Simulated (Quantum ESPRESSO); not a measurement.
**Grüneisen parameters and expansion of PbSe (Fm-3m)**

Aim: how the vibrations of PbSe shift with volume, and the expansion that follows.

Experimental results on record:
- heat capacity C_P per formula unit 50 J/mol/K near room temperature (given in “The role of ionized impurity scattering on the thermoelectric performances of rock salt AgPbmSnSe2+m”, 2016, arxiv:1604.03822)

Calculated with Quantum ESPRESSO 7.5; DFT PBE, scalar-relativistic, plane waves, GBRV ultrasoft pseudopotentials.

### Step 1. Starting point

The structure is cubic, space group Fm-3m (No. 225). The conventional cell has a = 6.121 Å, b = 6.121 Å, c = 6.121 Å, α = 90.00°, β = 90.00°, γ = 90.00°. Pb has 6 Se at 3.06 Å nearest. Nearest to Se lie 6 Pb at 3.06 Å. Farther neighbours and most contacts between anions are not listed.

### Step 2. A first coarse run

A cheap single point shows whether the cell is a metal or an insulator and how far it is from rest; that sets the k-mesh and the occupations of what follows.

The input, probe.in:

```
&control
   calculation = 'scf'
   prefix = 'x'
   outdir = './tmp'
   pseudo_dir = './pseudo'
   tprnfor = .true.
   tstress = .true.
   verbosity = 'high'
/
&system
   ibrav = 0
   nat = 2
   ntyp = 2
   ecutwfc = 40.0
   ecutrho = 240.0
   occupations = 'smearing'
   smearing = 'gaussian'
   degauss = 0.01
/
&electrons
   conv_thr = 1.0d-07
   mixing_beta = 0.7
   electron_maxstep = 100
/
ATOMIC_SPECIES
 Pb    207.2000  Pb.upf
 Se     78.9710  Se.upf
CELL_PARAMETERS angstrom
     0.000000000    3.060650000    3.060650000
     3.060650000    0.000000000    3.060650000
     3.060650000    3.060650000    0.000000000
ATOMIC_POSITIONS crystal
 Pb     0.000000000   0.000000000   0.000000000
 Se     0.500000000   0.500000000   0.500000000
K_POINTS automatic
 6 6 6 0 0 0
```

Run with:

```sh
$ OMP_NUM_THREADS=1 mpirun -n 4 pw.x -nk 4 -in probe.in > probe.out
```

The log of the run:

```text
Program PWSCF v.7.5

     This program is part of the open-source Quantum ESPRESSO suite
     for quantum simulation of materials; please cite
         "P. Giannozzi et al., J. Phys.:Condens. Matter 21 395502 (2009);
         "P. Giannozzi et al., J. Phys.:Condens. Matter 29 465901 (2017);
         "P. Giannozzi et al., J. Chem. Phys. 152 154105 (2020);
     in publications or presentations arising from this work. More details at

     Message from routine setup:
     using ibrav=0 with symmetry is DISCOURAGED, use correct ibrav instead

     G-vector sticks info
     --------------------
     sticks:   dense  smooth     PW     G-vecs:    dense   smooth      PW
     Sum        1111     745    223                24309    13323    2229

     Using Slab Decomposition

     bravais-lattice index     =            0
     lattice parameter (alat)  =       8.1795  a.u.
     unit-cell volume          =     386.9614 (a.u.)^3
     number of atoms/cell      =            2
     number of atomic types    =            2
     number of electrons       =        20.00
     number of Kohn-Sham states=           14
     kinetic-energy cutoff     =      40.0000  Ry
     charge density cutoff     =     240.0000  Ry
     scf convergence threshold =      1.0E-07
     mixing beta               =       0.7000
     number of iterations used =            8  plain     mixing
     Exchange-correlation= SLA  PW   PBE  PBE
                           (   1   4   3   4   0   0   0)

     celldm(1)=   8.179515  celldm(2)=   0.000000  celldm(3)=   0.000000
     celldm(4)=   0.000000  celldm(5)=   0.000000  celldm(6)=   0.000000

     crystal axes: (cart. coord. in units of alat)
               a(1) = (   0.000000   0.707107   0.707107 )
               a(2) = (   0.707107   0.000000   0.707107 )
               a(3) = (   0.707107   0.707107   0.000000 )

     reciprocal axes: (cart. coord. in units 2 pi/alat)
               b(1) = ( -0.707107  0.707107  0.707107 )
               b(2) = (  0.707107 -0.707107  0.707107 )
               b(3) = (  0.707107  0.707107 -0.707107 )

     PseudoPot. # 1 for Pb read from file:
     ./pseudo/Pb.upf
     Pseudo is Ultrasoft + core correction, Zval = 14.0
     Using radial grid of  899 points,  6 beta functions with:
                l(1) =   0
                l(2) =   0
                l(3) =   1
                l(4) =   1
                l(5) =   2
                l(6) =   2
     Q(r) pseudized with  6 coefficients,  rinner =    1.000   1.000   1.000
                                                       1.000   1.000

     PseudoPot. # 2 for Se read from file:
     ./pseudo/Se.upf
     Pseudo is Ultrasoft + core correction, Zval =  6.0
     Using radial grid of  877 points,  6 beta functions with:
                l(1) =   0
                l(2) =   0
                l(3) =   1
                l(4) =   1
                l(5) =   2
                l(6) =   2
     Q(r) pseudized with  8 coefficients,  rinner =    1.300   1.300   1.300
                                                       1.300   1.300

     atomic species   valence    mass     pseudopotential
     Pb               14.00   207.20000     Pb( 1.00)
     Se                6.00    78.97100     Se( 1.00)

     48 Sym. Ops., with inversion, found

                                    s                        frac. trans.

      isym =  1     identity

 cryst.   s( 1) = (     1          0          0      )
                  (     0          1          0      )
                  (     0          0          1      )

 cart.    s( 1) = (  1.0000000 -0.0000000  0.0000000 )
                  ( -0.0000000  1.0000000  0.0000000 )
                  ( -0.0000000  0.0000000  1.0000000 )

      isym =  2     180 deg rotation - cart. axis [0,0,1]

 cryst.   s( 2) = (     0          1         -1      )
                  (     1          0         -1      )
                  (     0          0         -1      )

 cart.    s( 2) = ( -1.0000000  0.0000000  0.0000000 )
                  (  0.0000000 -1.0000000  0.0000000 )
                  (  0.0000000 -0.0000000  1.0000000 )

      isym =  3     180 deg rotation - cart. axis [0,1,0]

 cryst.   s( 3) = (     0         -1          1      )
                  (     0         -1          0      )
                  (     1         -1          0      )

 cart.    s( 3) = ( -1.0000000 -0.0000000 -0.0000000 )
                  (  0.0000000  1.0000000 -0.0000000 )
                  (  0.0000000  0.0000000 -1.0000000 )

      isym =  4     180 deg rotation - cart. axis [1,0,0]

 cryst.   s( 4) = (    -1          0          0      )
                  (    -1          0          1      )
                  (    -1          1          0      )

 cart.    s( 4) = (  1.0000000  0.0000000 -0.0000000 )
                  ( -0.0000000 -1.0000000 -0.0000000 )
                  ( -0.0000000 -0.0000000 -1.0000000 )

      isym =  5     180 deg rotation - cart. axis [1,1,0]

 cryst.   s( 5) = (    -1          0          1      )
[...]
cart.    s( 5) = ( -0.0000000  1.0000000 -0.0000000 )
[...]
isym =  6     180 deg rotation - cart. axis [1,-1,0]

 cryst.   s( 6) = (     0         -1          0      )
[...]
cart.    s( 6) = (  0.0000000 -1.0000000 -0.0000000 )
[...]
isym =  7      90 deg rotation - cart. axis [0,0,-1]

 cryst.   s( 7) = (     0          1          0      )
[...]
cart.    s( 7) = (  0.0000000  1.0000000  0.0000000 )
[...]
isym =  8      90 deg rotation - cart. axis [0,0,1]

 cryst.   s( 8) = (     1          0         -1      )
[...]
cart.    s( 8) = ( -0.0000000 -1.0000000  0.0000000 )
[...]
isym =  9     180 deg rotation - cart. axis [1,0,1]

 cryst.   s( 9) = (    -1          1          0      )
[...]
cart.    s( 9) = (  0.0000000  0.0000000  1.0000000 )
[...]
isym = 10     180 deg rotation - cart. axis [-1,0,1]

 cryst.   s(10) = (     0          0         -1      )
[...]
cart.    s(10) = ( -0.0000000  0.0000000 -1.0000000 )
[...]
isym = 11      90 deg rotation - cart. axis [0,1,0]

 cryst.   s(11) = (     0          0          1      )
[...]
cart.    s(11) = ( -0.0000000 -0.0000000  1.0000000 )
[...]
isym = 12      90 deg rotation - cart. axis [0,-1,0]

 cryst.   s(12) = (     1         -1          0      )
[...]
5.9359   7.3519  10.2078  12.7603  12.7603  13.3962

     occupation numbers
     1.0000   1.0000   1.0000   1.0000   1.0000   1.0000   1.0000   1.0000
     1.0000   1.0000   0.0000   0.0000   0.0000   0.0000

          k = 0.3536 0.1179-0.1179 (  1651 PWs)   bands (ev):

    -8.6853  -8.6537  -8.6475  -8.6301  -8.6222  -4.7007   0.4344   5.7993
     5.8315   6.8308  10.1909  11.8509  12.0696  13.7370

     occupation numbers
     1.0000   1.0000   1.0000   1.0000   1.0000   1.0000   1.0000   1.0000
     1.0000   1.0000   0.0000   0.0000   0.0000   0.0000

          k =-0.2357-0.4714 0.4714 (  1653 PWs)   bands (ev):

    -8.6926  -8.6582  -8.6450  -8.6254  -8.6147  -4.2576  -0.3331   5.4174
     6.0811   6.7757  10.0209  10.9444  11.6451  15.1710

     occupation numbers
     1.0000   1.0000   1.0000   1.0000   1.0000   1.0000   1.0000   1.0000
     1.0000   1.0000   0.0000   0.0000   0.0000   0.0000

          k =-0.1179-0.3536 0.3536 (  1644 PWs)   bands (ev):

    -8.6801  -8.6624  -8.6424  -8.6247  -8.6238  -4.3771  -0.2060   5.0996
     6.6128   7.5184   9.3540  10.2438  12.1436  15.8531

     occupation numbers
     1.0000   1.0000   1.0000   1.0000   1.0000   1.0000   1.0000   1.0000
     1.0000   1.0000   0.0000   0.0000   0.0000   0.0000

          k = 0.0000-0.2357 0.2357 (  1646 PWs)   bands (ev):

[...]
occupation numbers
[...]
k = 0.4714 0.0000-0.0000 (  1668 PWs)   bands (ev):

[...]
occupation numbers
[...]
k =-0.1179-0.5893 0.5893 (  1662 PWs)   bands (ev):

[...]
occupation numbers
[...]
k =-0.0000-0.4714 0.4714 (  1668 PWs)   bands (ev):

[...]
occupation numbers
[...]
k =-0.7071 0.0000 0.0000 (  1660 PWs)   bands (ev):

    -8.7722  -8.6684  -8.6257  -8.6057  -8.6057  -3.9709   0.8046   3.2084
[...]
occupation numbers
     1.0000   1.0000   1.0000   1.0000   1.0000   1.0000   1.0000   1.0000
[...]
k =-0.2357-0.4714 0.7071 (  1657 PWs)   bands (ev):

    -8.7097  -8.6507  -8.6482  -8.6220  -8.6179  -4.2900   0.1123   4.7424
[...]
occupation numbers
     1.0000   1.0000   1.0000   1.0000   1.0000   1.0000   1.0000   1.0000
     1.0000   1.0000   0.0000   0.0000   0.0000   0.0000

          k =-0.1179-0.3536 0.5893 (  1652 PWs)   bands (ev):

    -8.7187  -8.6518  -8.6371  -8.6341  -8.6112  -4.0470  -0.0800   4.4148
     4.6289   7.3683   9.8285  12.4805  12.8629  15.7537

     occupation numbers
     1.0000   1.0000   1.0000   1.0000   1.0000   1.0000   1.0000   1.0000
     1.0000   1.0000   0.0000   0.0000   0.0000   0.0000

          k =-0.7071 0.2357 0.0000 (  1646 PWs)   bands (ev):

    -8.7464  -8.6534  -8.6390  -8.6221  -8.6057  -3.9493   0.3072   3.5647
     4.4159   6.5562  11.1455  12.5723  13.6827  14.7457

     occupation numbers
     1.0000   1.0000   1.0000   1.0000   1.0000   1.0000   1.0000   1.0000
     1.0000   1.0000   0.0000   0.0000   0.0000   0.0000

     the Fermi energy is     8.3362 ev

!    total energy              =    -207.84155062 Ry
     estimated scf accuracy    <       0.00000001 Ry
     smearing contrib. (-TS)   =      -0.00006429 Ry
     internal energy E=F+TS    =    -207.84148633 Ry

     The total energy is F=E-TS. E is the sum of the following terms:
     one-electron contribution =     -39.67598554 Ry
     hartree contribution      =      32.71990752 Ry
     xc contribution           =     -93.10460460 Ry
     ewald contribution        =    -107.78080371 Ry

     convergence has been achieved in   7 iterations

     negative rho (up, down):  1.509E-02 0.000E+00

     Forces acting on atoms (cartesian axes, Ry/au):

     atom    1 type  1   force =    -0.00000000    0.00000000    0.00000000
     atom    2 type  2   force =    -0.00000000   -0.00000000   -0.00000000
     The non-local contrib.  to forces
     atom    1 type  1   force =    -0.00000000   -0.00000000    0.00000000
     atom    2 type  2   force =     0.00000000    0.00000000   -0.00000000
     The ionic contribution  to forces
     atom    1 type  1   force =    -0.00000000   -0.00000000   -0.00000000
     atom    2 type  2   force =    -0.00000000    0.00000000   -0.00000000
     The local contribution  to forces
     atom    1 type  1   force =     0.00000000    0.00000000    0.00000000
     atom    2 type  2   force =     0.00000000    0.00000000    0.00000000
     The core correction contribution to forces
     atom    1 type  1   force =     0.00000000    0.00000000    0.00000000
     atom    2 type  2   force =     0.00000000    0.00000000    0.00000000
     The Hubbard contrib.    to forces
     atom    1 type  1   force =     0.00000000    0.00000000    0.00000000
     atom    2 type  2   force =     0.00000000    0.00000000    0.00000000
     The SCF correction term to forces
     atom    1 type  1   force =     0.00000000    0.00000000    0.00000000
     atom    2 type  2   force =    -0.00000000    0.00000000    0.00000000

     Total force =     0.000000     Total SCF correction =     0.000000

     Computing stress (Cartesian axis) and pressure

     negative rho (up, down):  1.509E-02 0.000E+00
          total   stress  (Ry/bohr**3)                   (kbar)     P=       22.69
   0.00015427  -0.00000000  -0.00000000           22.69       -0.00       -0.00
  -0.00000000   0.00015427   0.00000000           -0.00       22.69        0.00
  -0.00000000   0.00000000   0.00015427           -0.00        0.00       22.69

     kinetic stress (kbar)   8130.30      0.00     -0.00
                                0.00   8130.30     -0.00
                               -0.00     -0.00   8130.30

     local   stress (kbar)    -82.36     -0.00      0.00
                               -0.00    -82.36      0.00
                                0.00      0.00    -82.36

     nonloc. stress (kbar)   5740.29     -0.00     -0.00
                               -0.00   5740.29     -0.00
                               -0.00     -0.00   5740.29

     hartree stress (kbar)   4146.21      0.00      0.00
                                0.00   4146.21      0.00
                                0.00      0.00   4146.21

     exc-cor stress (kbar)  23558.61     -0.00      0.00
                               -0.00  23558.61     -0.00
                                0.00     -0.00  23558.61

     corecor stress (kbar) -27812.57     -0.00      0.00
                               -0.00 -27812.57     -0.00
                                0.00     -0.00 -27812.57

     ewald   stress (kbar) -13657.78      0.00      0.00
                                0.00 -13657.78      0.00
                                0.00      0.00 -13657.78

     hubbard stress (kbar)      0.00      0.00      0.00
                                0.00      0.00      0.00
                                0.00      0.00      0.00

     DFT-D   stress (kbar)      0.00      0.00      0.00
[...]
XDM     stress (kbar)      0.00      0.00      0.00
[...]
dft-nl  stress (kbar)      0.00      0.00      0.00
                                0.00      0.00      0.00
                                0.00      0.00      0.00

     TS-vdW  stress (kbar)      0.00      0.00      0.00
                                0.00      0.00      0.00
                                0.00      0.00      0.00

     MDB     stress (kbar)      0.00      0.00      0.00
                                0.00      0.00      0.00
                                0.00      0.00      0.00

     3D-RISM stress (kbar)      0.00      0.00      0.00
                                0.00      0.00      0.00
                                0.00      0.00      0.00

     Writing all to output data dir ./tmp/x.save/ :
     XML data file, charge density, pseudopotentials, collected wavefunctions

   JOB DONE.
```

The job ended after 3.9 s (4 MPI ranks of Arm Neoverse V1, shared host).

This step gave:

```
volume per atom   : 28.67 Å³
pressure          : 2.269 GPa
gap on the k-mesh : 0.2954 eV
```

The start is under 2.3 GPa at this level and looks like an insulator or semiconductor on this mesh.

(Part 1 of 7 ends here.)

[Logs are printed without paths, hosts, clocks, repeated set-up lines and the standing remarks that a program may print on its own settings, such as how far it seeks lower states.]

[Hosts, paths, dates, database ids (printed as entryN), source tags and the programs' standing remarks are cut or masked in the printed files.]

[A step with changed settings may run another functional than the one named; its input shows which.]

[Pressures of single members of a volume series are the stress at the run's cutoff; with an incomplete basis they can lie off −dE/dV of the same runs, and they are not shown converged.]
